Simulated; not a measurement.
# Zr3N4 (I-43d): a band-gap study from PBE to G0W0 at the band limit, part 3 of 3

The study climbs from cheap functionals to G0W0 on Zr3N4 (I-43d) and then asks what each convergence step is worth.

Density functionals, hybrids, G0W0, plane waves, PAW. Known limits of the many-body steps: not at the basis limit; no spin-orbit coupling; coarse k mesh.

So far. Step 12 (G0W0, 4×4×4 mesh, 839 empty bands, screening to 180 eV …): Against the run with 4×4×4 mesh, 390 empty bands, screening to 108 eV, PAW set soft_1 files, the gap moves by +0.13 eV.

In doubt: masses and optical values from hybrid runs of this build are listed as unsure (step 14), which bears on the screening that GW takes from such a start.

**13. G0W0@PBE, 2×2×2 mesh, 390 empty bands, screening to 108 eV, PAW set soft_1 files**

Level of this step: G0W0 on PBE, plane waves, PAW; PAW set soft_1.

Only the mesh changes. It samples the long-range screening, which converges on its own terms. Bands and cutoff differ from the step before, so it is read against an earlier run that matches them.

input.yaml reads:

```yaml
crystal:
  lattice:
    - [-3.37, 3.37, 3.37]
    - [3.37, -3.37, 3.37]
    - [3.37, 3.37, -3.37]
  atoms:
    - { symbol: Zr, position: [0.25, 0.625, 0.375] }
    - { symbol: Zr, position: [0.375, 0.25, 0.625] }
    - { symbol: Zr, position: [0.75, 0.875, 0.125] }
    - { symbol: Zr, position: [0.125, 0.75, 0.875] }
    - { symbol: Zr, position: [0.625, 0.375, 0.25] }
    - { symbol: Zr, position: [0.875, 0.125, 0.75] }
    - { symbol: "N", position: [0.126, 0.126, 0.126] }
    - { symbol: "N", position: [0.874, 0.5, 0.0] }
    - { symbol: "N", position: [0.5, 0.0, 0.374] }
    - { symbol: "N", position: [0.0, 0.874, 0.5] }
    - { symbol: "N", position: [0.374, 0.5, 0.0] }
    - { symbol: "N", position: [0.626, 0.626, 0.626] }
    - { symbol: "N", position: [0.0, 0.374, 0.5] }
    - { symbol: "N", position: [0.5, 0.0, 0.874] }
kpoints:
  mp_grid: { grid: [2, 2, 2] }
hamiltonian:
  xc: pbe
  pseudopotentials: { kind: paw, paw: { folder: soft_1 } }
scf:
  occupations: { method: fixed }
gw:
  n_empty_bands: 390
  ecut_chi: 108
  qp_bands: [v4, c4]
  qp_kpoints: band_edges
  screening: { model: contour_deformation }
```

Launch:

```sh
> dft run input.yaml --threads 2 --pin off --max-ram 73728MiB --backend cuda --events-out ev --progress --plain --runs-dir out --devices 1 --max-vram 13GiB
```

Numbers of over 12 decimals in the logs are rounded to 6 here.

What it wrote:

```text
GPUs: using 1 of 1 available (devices: 1).
[...]
GPU FFT provider: cuFFT
GPU libraries: cuBLAS 13.8.2, cuFFT 12.4.0, cuSOLVER 12.3.4
Crystal: 14 atoms, lattice volume = 153.091 Å³
Basis set: ecut = 420 eV, 3043 PW (Γ)
Bands: 70, of which v1, the nominal top of the filled ones, is band 56 counted from 1 (55 counted from 0)
Symmetry: 24 space group operations
[...]
k-points: 3 of 8
[...]
0    60     17.7017   -11.1857    -4.8396   -16.5955  0.7862    18.2774    18.2720  root
[...]
2    57     19.6007   -12.3839    -4.9710   -18.0410  0.7602    20.2996    20.2867  root
     2    58     19.6007   -12.3839    -4.9710   -18.0410  0.7602    20.2996    20.2867  root
     2    59     19.6007   -12.3839    -4.9710   -18.0410  0.7602    20.2996    20.2867  root
     2    60     19.6007   -12.3839    -4.9710   -18.0410  0.7602    20.2996    20.2867  root
[key lines of the parts left out:]
SCF converged after 8 iterations
Free energy (F): -28195.837629 eV
Fermi energy:    16.199450 eV
```

It took 7.2 s on 1 × NVIDIA H100 80GB HBM3 (shared by 6 runs) with 2 threads of AMD EPYC 7R13 (Zen 3), shared host; peak memory 1.2 GiB; 5.8 s of CPU time.

This step gave:

```
bands summed                                 : 446
RPA ε∞ on this mesh (eigenvalues)            : 12.76, 12.76, 12.76
plane waves in the screening matrix          : 381
G0W0 gap on the mesh                         : 1.100 eV
k of the valence top                         : 0, 0, 0
k of the conduction bottom                   : 0, 0, 0
starting gap on the mesh                     : 0.6894 eV
least direct G0W0 gap on the computed points : 1.100 eV
```

Against the run with 4×4×4 mesh, 390 empty bands, screening to 108 eV, PAW set soft_1 files, the gap moves by −0.020 eV.

**14. G0W0@HSE06, 4×4×4 mesh, 390 empty bands, screening to 108 eV, PAW set soft_1 files**

The same correction from a different start measures what one shot leaves open.

This step: G0W0 on HSE06, plane waves, PAW; PAW set soft_1.

Changes to input.yaml since step 13:

```diff
@@ -21,5 +21,5 @@
 kpoints:
-  mp_grid: { grid: [2, 2, 2] }
+  mp_grid: { grid: [4, 4, 4] }
 hamiltonian:
-  xc: pbe
+  xc: hse06
   pseudopotentials: { kind: paw, paw: { folder: soft_1 } }
```

What it wrote:

```text
GPUs: using 1 of 1 available (devices: 1).
[...]
GPU FFT provider: cuFFT
GPU libraries: cuBLAS 13.8.2, cuFFT 12.4.0, cuSOLVER 12.3.4
Crystal: 14 atoms, lattice volume = 153.091 Å³
Basis set: ecut = 420 eV, 3043 PW (Γ)
Bands: 70, of which v1, the nominal top of the filled ones, is band 56 counted from 1 (55 counted from 0)
Symmetry: 24 space group operations
[...]
k-points: 8 of 64 (time reversal used)
[...]
0    59     18.1114   -10.9816    -4.5163   -15.8011  0.8182    18.4152    18.4146  root
     0    60     18.1114   -10.9816    -4.5163   -15.8011  0.8182    18.4152    18.4146  root
[...]
7    57     20.1736   -12.0427    -4.6960   -17.0953  0.7949    20.5317    20.5303  root
     7    58     20.1736   -12.0427    -4.6960   -17.0953  0.7949    20.5317    20.5303  root
     7    59     20.1736   -12.0427    -4.6960   -17.0953  0.7949    20.5317    20.5303  root
     7    60     20.1736   -12.0427    -4.6960   -17.0953  0.7949    20.5317    20.5303  root
[key lines of the parts left out:]
Free energy (F): -28209.891361 eV
Fermi energy:    15.663444 eV
```

Run time: 69 s. Hardware: 1 × NVIDIA H100 80GB HBM3 (shared by 6 runs) with 2 threads; peak memory 2.4 GiB.

This step gave:

```yaml
bands_summed: 446
rpa_eps_infinity_on_this_mesh_eigenvalues: 8.696, 8.696, 8.696
plane_waves_in_the_screening_matrix: 381
g0w0_gap_on_the_mesh: 1.363 eV
k_of_the_valence_top: 0, 0, 0
k_of_the_conduction_bottom: 0, 0, 0
starting_gap_on_the_mesh: 1.571 eV
least_direct_g0w0_gap_on_the_computed_points: 1.363 eV
```

Against the run with 4×4×4 mesh, 390 empty bands, screening to 108 eV, PAW set soft_1 files on PBE, the gap moves by +0.24 eV, while the start moved by +0.88 eV.

**15. G0W0@PBE, 4×4×4 mesh, 390 empty bands, screening to 108 eV, plasmon pole, PAW set soft_1 files**

A plasmon pole stands in for the full frequency dependence of the screening; this run shows what that costs in accuracy.

This step: G0W0 on PBE, plane waves, PAW; PAW set soft_1.

Changes to input.yaml since step 14:

```diff
@@ -23,3 +23,3 @@
 hamiltonian:
-  xc: hse06
+  xc: pbe
   pseudopotentials: { kind: paw, paw: { folder: soft_1 } }
@@ -32,2 +32,2 @@
   qp_kpoints: band_edges
-  screening: { model: contour_deformation }
+  screening: { model: godby_needs }
```

What it wrote:

```text
GPUs: using 1 of 1 available (devices: 1).
[...]
GPU FFT provider: cuFFT
GPU libraries: cuBLAS 13.8.2, cuFFT 12.4.0, cuSOLVER 12.3.4
Crystal: 14 atoms, lattice volume = 153.091 Å³
Basis set: ecut = 420 eV, 3043 PW (Γ)
Bands: 70, of which v1, the nominal top of the filled ones, is band 56 counted from 1 (55 counted from 0)
Symmetry: 24 space group operations
[...]
k-points: 8 of 64 (time reversal used)
[...]
0    60     17.7006   -11.3955    -4.6192   -16.5961  0.8194    18.2833    18.2821  root
[...]
7    57     19.6000   -12.4503    -4.8163   -18.0415  0.8045    20.3773    20.3748  root
     7    58     19.6000   -12.4503    -4.8163   -18.0415  0.8045    20.3773    20.3748  root
     7    59     19.6000   -12.4503    -4.8163   -18.0415  0.8045    20.3773    20.3748  root
     7    60     19.6000   -12.4503    -4.8163   -18.0415  0.8045    20.3773    20.3748  root
[key lines of the parts left out:]
SCF converged after 8 iterations
Free energy (F): -28195.909251 eV
Fermi energy:    16.198239 eV
```

Run time: 34 s. Hardware: 1 × NVIDIA H100 80GB HBM3 (shared by 6 runs) with 2 threads; peak memory 2.6 GiB.

Numbers from this step:

| Quantity | Value |
| --- | --- |
| bands summed | 446 |
| plasmon-pole fit frequency | 31.76 eV |
| RPA ε∞ on this mesh (eigenvalues) | 11.90, 11.90, 11.90 |
| plane waves in the screening matrix | 381 |
| G0W0 gap on the mesh | 1.059 eV |
| k of the valence top | 0, 0, 0 |
| k of the conduction bottom | 0, 0, 0 |
| starting gap on the mesh | 0.6894 eV |
| least direct G0W0 gap on the computed points | 1.059 eV |

Against the run with 4×4×4 mesh, 390 empty bands, screening to 108 eV, PAW set soft_1 files, the gap moves by −0.06 eV.

**16. G0W0@PBE, 4×4×4 mesh, 390 empty bands, screening to 108 eV, hard PAW files**

Other atomic data (hard PAW) test the pseudisation: the cutoff goes from 420 to 870 eV, with the same valence electrons.

This step: G0W0 on PBE, plane waves, PAW.

Changes to input.yaml since step 15:

```diff
@@ -24,3 +24,3 @@
   xc: pbe
-  pseudopotentials: { kind: paw, paw: { folder: soft_1 } }
+  pseudopotentials: { kind: paw, source: dft }
 scf:
@@ -32,2 +32,2 @@
   qp_kpoints: band_edges
-  screening: { model: godby_needs }
+  screening: { model: contour_deformation }
```

What it wrote:

```text
GPUs: using 1 of 1 available (devices: 1).
[...]
GPU FFT provider: cuFFT
GPU libraries: cuBLAS 13.8.2, cuFFT 12.4.0, cuSOLVER 12.3.4
Crystal: 14 atoms, lattice volume = 153.091 Å³
Basis set: ecut = 870 eV, 8853 PW (Γ)
Bands: 70, of which v1, the nominal top of the filled ones, is band 56 counted from 1 (55 counted from 0)
Symmetry: 24 space group operations
[...]
k-points: 8 of 64 (time reversal used)
[...]
0    60     17.6263   -11.3937    -4.6152   -16.5917  0.7936    18.2126    18.2091  root
[...]
7    57     19.5270   -12.4437    -4.8872   -18.0320  0.7641    20.2366    20.2280  root
     7    58     19.5270   -12.4437    -4.8872   -18.0320  0.7641    20.2366    20.2280  root
     7    59     19.5270   -12.4437    -4.8872   -18.0320  0.7641    20.2366    20.2280  root
     7    60     19.5270   -12.4437    -4.8872   -18.0320  0.7641    20.2366    20.2280  root
[key lines of the parts left out:]
SCF converged after 8 iterations
Free energy (F): -28199.586375 eV
Fermi energy:    16.124305 eV
```

Elapsed: 36 s, on 1 × NVIDIA H100 80GB HBM3 (shared by 6 runs) with 2 threads; peak memory 2.4 GiB.

This step gave:

```
bands summed                                 : 446
RPA ε∞ on this mesh (eigenvalues)            : 11.90, 11.90, 11.90
plane waves in the screening matrix          : 381
G0W0 gap on the mesh                         : 1.117 eV
k of the valence top                         : 0, 0, 0
k of the conduction bottom                   : 0, 0, 0
starting gap on the mesh                     : 0.6881 eV
least direct G0W0 gap on the computed points : 1.117 eV
```

Against the run with 4×4×4 mesh, 390 empty bands, screening to 108 eV, PAW set soft_1 files, the gap moves by −0.002 eV.

**17. G0W0@LDA, 4×4×4 mesh, 390 empty bands, screening to 108 eV, PAW set soft_1 files**

This step: G0W0 on LDA, plane waves, PAW; PAW set soft_1.

Changes to input.yaml since step 16:

```diff
@@ -23,4 +23,4 @@
 hamiltonian:
-  xc: pbe
-  pseudopotentials: { kind: paw, source: dft }
+  xc: lda
+  pseudopotentials: { kind: paw, paw: { folder: soft_1 }, xc_functional: pbe }
 scf:
```

What it wrote:

```text
GPUs: using 1 of 1 available (devices: 1).
[...]
GPU FFT provider: cuFFT
GPU libraries: cuBLAS 13.8.2, cuFFT 12.4.0, cuSOLVER 12.3.4
Crystal: 14 atoms, lattice volume = 153.091 Å³
Basis set: ecut = 420 eV, 3043 PW (Γ)
Bands: 70, of which v1, the nominal top of the filled ones, is band 56 counted from 1 (55 counted from 0)
Symmetry: 24 space group operations
[...]
k-points: 8 of 64 (time reversal used)
[...]
0    60     17.3288   -11.3818    -4.6631   -16.9052  0.7935    18.1972    18.1892  root
[...]
7    57     19.2555   -12.4355    -4.9534   -18.3041  0.7632    20.1863    20.1706  root
     7    58     19.2555   -12.4355    -4.9534   -18.3041  0.7632    20.1863    20.1706  root
     7    59     19.2555   -12.4355    -4.9534   -18.3041  0.7632    20.1863    20.1706  root
     7    60     19.2555   -12.4355    -4.9534   -18.3041  0.7632    20.1863    20.1706  root
[key lines of the parts left out:]
SCF converged after 8 iterations
Free energy (F): -27480.056887 eV
Fermi energy:    15.887459 eV
```

It took 23 s on 1 × NVIDIA H100 80GB HBM3 (shared by 6 runs) with 2 threads; peak memory 1.6 GiB.

Numbers from this step:

* bands summed: 446
* RPA ε∞ on this mesh (eigenvalues): 12.17, 12.17, 12.17
* plane waves in the screening matrix: 381
* G0W0 gap on the mesh: 1.183 eV
* k of the valence top: 0, 0, 0
* k of the conduction bottom: 0, 0, 0
* starting gap on the mesh: 0.6213 eV
* least direct G0W0 gap on the computed points: 1.183 eV

Against the run with 4×4×4 mesh, 390 empty bands, screening to 108 eV, PAW set soft_1 files on HSE06, the gap moves by −0.18 eV, while the start moved by −0.95 eV.

**18. The ladder**

Times are wall times on 1 × NVIDIA H100 80GB HBM3 (shared by 6 runs) with 2 threads of AMD EPYC 7R13 (Zen 3), shared host, good to a factor of about two. G0W0 rows are gaps on the mesh, lowered by the amount that the mesh misses the start's edges, a rough step that assumes the same correction there.

```tsv
level	gap (eV)	least direct gap (eV)	time
PBE	0.69	0.69	9.9 s
LDA	0.62	0.62	6.5 s
PBEsol	0.62	0.62	3.9 s
PBE+SOC	0.66	0.66	6.4 s
HSE06	1.57	1.57	35 s
PBE0	2.27	2.27	33 s
DDH-PBE0	1.18	1.18	55 s
G0W0@PBE (137 empty bands)	1.03	-	9.5 s
G0W0@PBE (390 empty bands)	1.12	-	20 s
G0W0@PBE (839 empty bands)	1.25	-	68 s
G0W0@PBE (390 empty bands, 2×2×2)	1.10	-	7.2 s
G0W0@HSE06 (390 empty bands)	1.36	-	69 s
G0W0@PBE (390 empty bands, plasmon pole)	1.06	-	34 s
G0W0@PBE (390 empty bands, hard PAW)	1.12	-	36 s
G0W0@LDA (390 empty bands)	1.18	-	23 s
```

**19. Adding up the best estimate**

```tsv
term	eV	running total (eV)
G0W0 on the mesh, top rung	1.254	1.254
to the limit, by a line in one over the bands through the two top rungs	+0.134	1.388
spin-orbit change, from PBE	−0.026	1.362
```

Changes that are not added in, each against a run with equal bands and cutoff:

```tsv
change	eV
the coarser 2×2×2 mesh (change of the correction alone)	−0.02
start HSE06	+0.24
plasmon pole in place of full frequency	−0.06
hard PAW files	−0.002
start LDA	+0.06
```

**20. Results**

| Property | Result |
| --- | --- |
| PBE gap | 0.69 eV, direct |
| HSE06 | 1.57 eV |
| PBE0 | 2.27 eV |
| DDH-PBE0 | 1.18 eV |
| G0W0, top rung on the mesh | 1.25 eV |
| best estimate, G0W0@PBE with spin-orbit change | 1.36 eV |
| GW settings of the top rung | 4×4×4 mesh, 839 empty bands, screening to 180 eV, PAW set soft_1 files |
| known limits | one-shot GW, static lattice; coarse k mesh |

The best estimate for G0W0@PBE is 1.36 eV, direct on the mesh, against 0.66 eV at the start (both with spin-orbit coupling). The pair of rungs below gives a limit −0.20 eV away. Of the changes left open the largest, +0.24 eV, comes from starting at HSE06. Among the functionals HSE06 comes nearest: +0.18 eV from the estimate without its spin-orbit term (1.39 eV). DDH-PBE0 is about as near. The RPA ε∞ on the GW mesh averages 11.9 against 12.3 from perturbation theory, which takes a denser mesh of its own and holds the xc response as well. All runs took 7.4 min, 60 % of it in G0W0. The 4×4×4 mesh is coarse for this cell (its supercell is 23 Å along the shortest edge). The RPA ε∞ on it, from the PBE start, is 11.87; such meshes misread the long-range screening, most where the gap is narrow.

[Paths, hosts, dates, memory and timing lines, banners, echoed tables and standing remarks are left out of the program output.]

[Logs are printed without paths, hosts, clocks, repeated set-up lines and the standing remarks that a program may print on its own settings, such as how far it seeks lower states.]

[Runs of the session that timed out or met a known fault of the program may be left out.]

[Cells called generated may have been cut or substituted from an entry of the Crystallography Open Database or the Materials Project.]

[Hosts, paths, dates, database ids (printed as entryN), source tags and the programs' standing remarks are cut or masked in the printed files.]
